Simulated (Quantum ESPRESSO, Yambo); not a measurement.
# A GW run on In2O3 (R-3c) in Yambo, with inputs changed

A base run on In2O3 (R-3c), then changed inputs.

Program: Yambo 5.3.0. Level of theory: LDA and many-body steps on it, plane waves. Results are calculated unless marked as measured.

## (1) The structure

The structure is trigonal, space group R-3c (No. 167). The conventional cell has a = 5.487 Å, b = 5.487 Å, c = 14.510 Å, α = 90.00°, β = 90.00°, γ = 120.00°. Nearest to In lie 6 O at 2.12 to 2.26 Å. O has 4 In at 2.12 to 2.26 Å nearest. Farther neighbours and most contacts between anions are not listed.

As a file:

```cif
data_structure
_symmetry_space_group_name_H-M 'P 1'
_symmetry_Int_Tables_number 1
_cell_length_a 5.7818
_cell_length_b 5.7818
_cell_length_c 5.7818
_cell_angle_alpha 56.655
_cell_angle_beta 56.655
_cell_angle_gamma 56.655
_cell_volume 126.11
loop_
_atom_site_label
_atom_site_type_symbol
_atom_site_fract_x
_atom_site_fract_y
_atom_site_fract_z
_atom_site_occupancy
In1 In 0.35731 0.35731 0.35731 1
In2 In 0.14269 0.14269 0.14269 1
In3 In 0.64269 0.64269 0.64269 1
In4 In 0.85731 0.85731 0.85731 1
O5 O 0.54800 0.95200 0.25000 1
O6 O 0.25000 0.54800 0.95200 1
O7 O 0.95200 0.25000 0.54800 1
O8 O 0.45200 0.04800 0.75000 1
O9 O 0.75000 0.45200 0.04800 1
O10 O 0.04800 0.75000 0.45200 1
```

The cell and positions come from the Crystallography Open Database and are kept as given unless a step says otherwise. This is not the form that In2O3 usually takes at ambient conditions.

## (2) Base

This step: Yambo 5.3.0; G0W0 on LDA, plane waves, norm-conserving pseudopotentials.

Now the one-shot GW correction: screening in the RPA, then the self-energy of the levels asked for.

gw2.in

```
HF_and_locXC
gw0
dyson
ppa
em1d
rim_cut
RandQpts= 1000000
RandGvec= 1 RL
EXXRLvcs= 80 Ry
VXCRLvcs= 320 Ry
Chimod= "HARTREE"
% BndsRnXp
 1 | 128 |
%
NGsBlkXp= 5 Ry
% LongDrXp
 1 | 1 | 1 |
%
% GbndRnge
 1 | 128 |
%
DysSolver= "n"
ExtendOut
PPAPntXp= 27.21138 eV
% QPkrange
 2 | 2 | 59 | 62 |
 1 | 1 | 59 | 62 |
%
```

Launch:

```bash
> OMP_NUM_THREADS=2 mpirun -n 4 yambo -F gw2.in -J gw2 -C gw2 > gw2.log
```

Log:

```text
 Yambo, version 5.3.0

 [02] CORE Variables Setup
 =========================

  [... cell, symmetries and grids as in the set-up ...]

  [02.05] Energies & Occupations
  ==============================

  [X] === General ===
  [X] Electronic Temperature                        :  0.000000  0.000000 [eV K]
  [X] Bosonic    Temperature                        :  0.000000  0.000000 [eV K]
  [X] Finite Temperature mode                       : no
  [X] El. density                                   :  0.95156E+24 [cm-3]
  [X] Fermi Level                                   :  10.70078 [eV]

  [X] === Gaps and Widths ===
  [X] Conduction Band Min                           :  1.205638 [eV]
  [X] Valence Band Max                              :  0.000000 [eV]
  [X] Filled Bands                                  :   60
  [X] Empty Bands                                   :   61  227
  [X] Direct Gap                                    :  1.253660 [eV]
  [X] Direct Gap localized at k                     :  1
  [X] Indirect Gap                                  :  1.205638 [eV]
  [X] Indirect Gap between kpts                     :  2  1
  [X] Last valence band width                       :  0.190263 [eV]
  [X] 1st conduction band width                     :  4.259408 [eV]

 [03] Transferred momenta grid and indexing
 ==========================================

 IBZ Q-points                                      :  14
 BZ  Q-points                                      :   64

 K/Q-points units:
 rlu = crystal or reduced units; cc = cartesian coordinates; iku = interal k-units

 Q [ 1]         [rlu]:  0.000000  0.000000  0.000000
 Q [ 2]         [rlu]:  0.24296E-16  0.24296E-16  0.25000
 Q [ 3]         [rlu]: -0.10915E-15 -0.10915E-15 -0.50000
 Q [ 4]         [rlu]:  0.66263E-16  0.25000      0.25000
 Q [ 5]         [rlu]: -0.28042E-16  0.25000      0.50000
 Q [ 6]         [rlu]: -0.39892E-16  0.25000     -0.25000
 Q [ 7]         [rlu]:  0.84487E-16 -0.50000     -0.50000
 Q [ 8]         [rlu]:  0.250000  0.250000  0.250000
 Q [ 9]         [rlu]:  0.250000  0.250000  0.500000
 Q [10]         [rlu]:  0.250000  0.250000 -0.250000
 Q [11]         [rlu]:  0.250000  0.500000  0.500000
 Q [12]         [rlu]:  0.250000  0.500000  0.750000
 Q [13]         [rlu]: -0.500000 -0.500000 -0.500000
 Q [14]         [rlu]: -0.25000      0.28042E-16 -0.50000

 [04] Coloumb potential Random Integration (RIM)
 ===============================================

  [04.01] RIM initialization
  ==========================

  * Diagonal components only detected *

  8 x (sBL volume)        :  0.036434 [a.u.]
  sBZ random points       :  1000000
  Points outside the sBZ  :   8000314
  RL volume               :  0.291472 [a.u.]
  Integrated volume       :  0.291460 [a.u.]

  [04.02] RIM integrals
  =====================

  Gamma point sphere radius             :  0.060134 [a.u.]
  Points outside the sphere             :   799512
  [Int_sBZ(q=0) 1/q^2]*(Vol_sBZ)^(-1/3) =:  7.759319
                                 should be <:  7.795600

  Summary of Coulomb integrals for non-metallic bands |Q|[au] RIM/Bare

  Q [1] 0.100000E-4 0.995346 * Q [8] 0.171860 1.046582
  Q [2] 0.184068 1.070796 * Q [4] 0.209108 1.064173
  Q [9] 0.288284 1.024432 * Q [6] 0.302981 1.027324
  Q [11] 0.335624 1.017352 * Q [13] 0.343720 1.012904
  Q [14] 0.348330 1.019107 * Q [5] 0.348330 1.019802
  Q [10] 0.354512 1.019762 * Q [3] 0.368136 1.017172
  Q [7] 0.418217 1.013003 * Q [12] 0.458193 1.009869

 [WARNING] [Xp] User bands 1-128 break level degeneracy

 [05] Dipoles
 ============

  [05.01] Setup: observables and procedures
  =========================================

  [WARNING] [x,Vnl] slows the Dipoles computation. To neglect it rename the ns.kb_pp file

 [06] Dynamic Dielectric Matrix (PPA)
 ====================================

 [WR./gw2//ndb.pp]---------------------------------------------------------------
  Brillouin Zone Q/K grids (IBZ/BZ)                :   14   64   14   64
  RL vectors                                       :  12255 [WF]
  Coulomb cutoff potential                         : none
  Electronic Temperature                           :  0.000000 [K]
  Bosonic    Temperature                           :  0.000000 [K]
  PPA    diel. fun.  energies                      : Slater exchange(X)+Perdew & Wang(C)
  wavefunctions                                    : Slater exchange(X)+Perdew & Wang(C)
  Global Gauge                                     : length
  X matrix size                                    :  175
  X band range                                     :    1  128
  X e/h energy range                               : -1.000000 -1.000000 [eV]
  X Time ordering                                  : R
  X Hxc Kernel                                     : HARTREE
  X Drude frequency                                :  0.000000  0.000000
  X poles                                          :  100.0000 [o/o]
  RL vectors in the sum                            :  12255
  [r,Vnl] included                                 : yes
  Field direction                                  :  0.577350E-5  0.577350E-5  0.577350E-5
  BZ energy Double Grid                            : no
  BZ energy DbGd points                            : 0
  BZ Q point size factor                           : -1.000000
  X Optical Averaged directions                    : none

 [07] Local Exchange-Correlation + Non-Local Fock
 ================================================

 [VXC] Plane waves :   82163
 [EXS] Plane waves :  10293

 QP @ state[ 1 ] K range:  1  2
 QP @ state[ 1 ] b range:   59   62

 [xc] Functional : Slater exchange(X)+Perdew & Wang(C)
 [xc] LIBXC used to calculate xc functional
  PP Number of Atomic Species                      :  2
  NLCC RL compoments                               :   82163
  PP Number of Atomic Species                      :  2
  NLCC RL compoments                               :   82163

 [xc] E_xc :  -85.95239 [Ha]
      E_xc :  -171.9048 [Ry]

  Local XC kind (lXC) : Slater exchange(X)+Perdew & Wang(C)
  Non-Local XC kind (nlXC) : Hartree-Fock

  Corrections @ K [1] :  [eV]
 <59|nlXC|59> = -25.97942 -0.57989E-17 <59|lXC|59> = -20.93322 -0.47204E-16
 <60|nlXC|60> = -25.97941  0.93719E-17 <60|lXC|60> = -20.93321  0.000000
 <61|nlXC|61> = -11.25851 -0.58010E-18 <61|lXC|61> = -15.06724  0.18882E-15
 <62|nlXC|62> = -8.379357 -0.31655E-18 <62|lXC|62> = -13.71212  0.000000

  Corrections @ K [2] :  [eV]
 <59|nlXC|59> = -25.40422  0.12451E-16 <59|lXC|59> = -20.06625  0.18882E-15
 <60|nlXC|60> = -25.57832 -0.98352E-17 <60|lXC|60> = -20.26664  0.000000
 <61|nlXC|61> = -13.24972  0.12537E-17 <61|lXC|61> = -16.80526  0.000000
 <62|nlXC|62> = -11.23643  0.29506E-18 <62|lXC|62> = -16.82033  0.000000

 [08] Dyson equation: Newton solver
 ==================================

  [08.01] G0W0 (W PPA)
  ====================

  [  GW  ] Bands range     :    1  128
  [GW/PPA] G damping       :  0.100000 [eV]

  QP @ state[ 1 ] K range:  1  2
  QP @ state[ 1 ] b range:   59   62

   Sc/G bands                                       :    1  128
   Sc/G damping                                     :  0.100000 ev
   Sc bands terminator                              : no
   Sx RL components                                 :  10293

   QP @ state[ 1 ] K range                          :  1  2
   QP @ state[ 1 ] b range                          :   59   62
   GF energies kind                                 : Slater exchange(X)+Perdew & Wang(C)
   GF WF`s kind                                     : Slater exchange(X)+Perdew & Wang(C)
   Xs energies kind                                 : Slater exchange(X)+Perdew & Wang(C)
   Xs WF`s kind                                     : Slater exchange(X)+Perdew & Wang(C)

 [11] Game Over & Game summary
```

The job ended after 12 min (4 MPI ranks of AMD EPYC 7R43, shared host; peak memory 9.5 GiB; 78 min of CPU time).

Numbers from this step:

* G0W0 gap on the points computed: 2.631 eV
* starting gap on the mesh: 1.206 eV
* k of the valence top: 0, 0, 0.25
* k of the conduction bottom: 0, 0, 0
* least direct G0W0 gap on the computed points: 2.668 eV
* Z at the valence top: 0.7788
* Z at the conduction bottom: 0.8396

The gap on the mesh goes from 1.21 eV to 2.63 eV, a correction of +1.43 eV.

## (3) Damping of G

gw7.in, as its differences from gw2.in of step 2:

```diff
@@ -28 +28,2 @@
 %
+GDamping= 0.5 eV
```

Launch:

```bash
> OMP_NUM_THREADS=2 mpirun -n 4 yambo -F gw7.in -J gw7,gw2_W -C gw7 > gw7.log
```

Log:

```text
 Yambo, version 5.3.0

 [02] CORE Variables Setup
 =========================

  [... cell, symmetries and grids as in the set-up ...]

  [02.05] Energies & Occupations
  ==============================

  [X] === General ===
  [X] Electronic Temperature                        :  0.000000  0.000000 [eV K]
  [X] Bosonic    Temperature                        :  0.000000  0.000000 [eV K]
  [X] Finite Temperature mode                       : no
  [X] El. density                                   :  0.95156E+24 [cm-3]
  [X] Fermi Level                                   :  10.70078 [eV]

  [X] === Gaps and Widths ===
  [X] Conduction Band Min                           :  1.205638 [eV]
  [X] Valence Band Max                              :  0.000000 [eV]
  [X] Filled Bands                                  :   60
  [X] Empty Bands                                   :   61  227
  [X] Direct Gap                                    :  1.253660 [eV]
  [X] Direct Gap localized at k                     :  1
  [X] Indirect Gap                                  :  1.205638 [eV]
  [X] Indirect Gap between kpts                     :  2  1
  [X] Last valence band width                       :  0.190263 [eV]
  [X] 1st conduction band width                     :  4.259408 [eV]

 [03] Transferred momenta grid and indexing
 ==========================================

 IBZ Q-points                                      :  14
 BZ  Q-points                                      :   64

 K/Q-points units:
 rlu = crystal or reduced units; cc = cartesian coordinates; iku = interal k-units

 Q [ 1]         [rlu]:  0.000000  0.000000  0.000000
 Q [ 2]         [rlu]:  0.24296E-16  0.24296E-16  0.25000
 Q [ 3]         [rlu]: -0.10915E-15 -0.10915E-15 -0.50000
[...]
Q [ 8]         [rlu]:  0.250000  0.250000  0.250000
 Q [ 9]         [rlu]:  0.250000  0.250000  0.500000
 Q [10]         [rlu]:  0.250000  0.250000 -0.250000
 Q [11]         [rlu]:  0.250000  0.500000  0.500000
 Q [12]         [rlu]:  0.250000  0.500000  0.750000
 Q [13]         [rlu]: -0.500000 -0.500000 -0.500000
 Q [14]         [rlu]: -0.25000      0.28042E-16 -0.50000

 [04] Coloumb potential Random Integration (RIM)
 ===============================================

 Summary of Coulomb integrals for non-metallic bands |Q|[au] RIM/Bare

 Q [1] 0.100000E-4 0.995346 * Q [8] 0.171860 1.046582
 Q [2] 0.184068 1.070796 * Q [4] 0.209108 1.064173
 Q [9] 0.288284 1.024432 * Q [6] 0.302981 1.027324
 Q [11] 0.335624 1.017352 * Q [13] 0.343720 1.012904
 Q [14] 0.348330 1.019107 * Q [5] 0.348330 1.019802
 Q [10] 0.354512 1.019762 * Q [3] 0.368136 1.017172
 Q [7] 0.418217 1.013003 * Q [12] 0.458193 1.009869

 [WARNING] [Xp] User bands 1-128 break level degeneracy

 [05] Dipoles
 ============

  [05.01] Setup: observables and procedures
  =========================================

 [06] Dynamic Dielectric Matrix (PPA)
 ====================================

   Sc/G bands                                       :    1  128
   Sc/G damping                                     :  0.500000 ev
   Sc bands terminator                              : no
   Sx RL components                                 :  10293

   QP @ state[ 1 ] K range                          :  1  2
   QP @ state[ 1 ] b range                          :   59   62
   GF energies kind                                 : Slater exchange(X)+Perdew & Wang(C)
   GF WF`s kind                                     : Slater exchange(X)+Perdew & Wang(C)
   Xs energies kind                                 : Slater exchange(X)+Perdew & Wang(C)
   Xs WF`s kind                                     : Slater exchange(X)+Perdew & Wang(C)

 [11] Game Over & Game summary
```

Run time: 2.4 min. Hardware: 4 MPI ranks; peak memory 9.4 GiB.

This step gave:

```
G0W0 gap on the points computed              : 2.633 eV
starting gap on the mesh                     : 1.206 eV
k of the valence top                         : 0, 0, 0.25
k of the conduction bottom                   : 0, 0, 0
least direct G0W0 gap on the computed points : 2.670 eV
Z at the valence top                         : 0.7790
Z at the conduction bottom                   : 0.8397
```

Against G0W0 in Yambo (4×4×4 mesh, 128 bands, screening to 68 eV, Godby-Needs plasmon pole), the gap moves by +0.002 eV.

## (4) The runs together

Times are wall times on 4 MPI ranks of AMD EPYC 7R43, shared host, good to a factor of about two.

```csv
run,mesh,bands,screening cutoff (eV),DFT gap (eV),gap on the mesh (eV),direct (eV),time
base,4×4×4,128,68,1.206,2.631,2.668,12 min
damping of G,4×4×4,128,68,1.206,2.633,2.670,2.4 min
```

## (5) Outcome

```yaml
base: 2.631 eV
damping_of_g: 2.633 eV
known_limits: not at the basis limit; no spin-orbit coupling
```

What this shows: Damping of G: +0.002 eV against base (keys changed: GDamping). Bands and cutoff are finite, so the gap is not at the basis limit. The miss can reach some tenths of an eV and take either sign; the mesh is an error of its own. In the G0W0 runs levels were corrected at 2 k points alone, so a gap called «on the mesh» is the least over those, and an edge elsewhere would be missed. The many-body steps are scalar-relativistic: spin-orbit coupling is not in them.

[Paths, hosts, dates, memory and timing lines, banners, echoed tables and standing remarks are left out of the program output.]

[Logs are printed without paths, hosts, clocks, repeated set-up lines and the standing remarks that a program may print on its own settings, such as how far it seeks lower states.]

[Runs of the session that timed out or met a known fault of the program may be left out.]

[Hosts, paths, dates, database ids (printed as entryN), source tags and the programs' standing remarks are cut or masked in the printed files.]

[This study's Quantum ESPRESSO runs used version 7.5.]
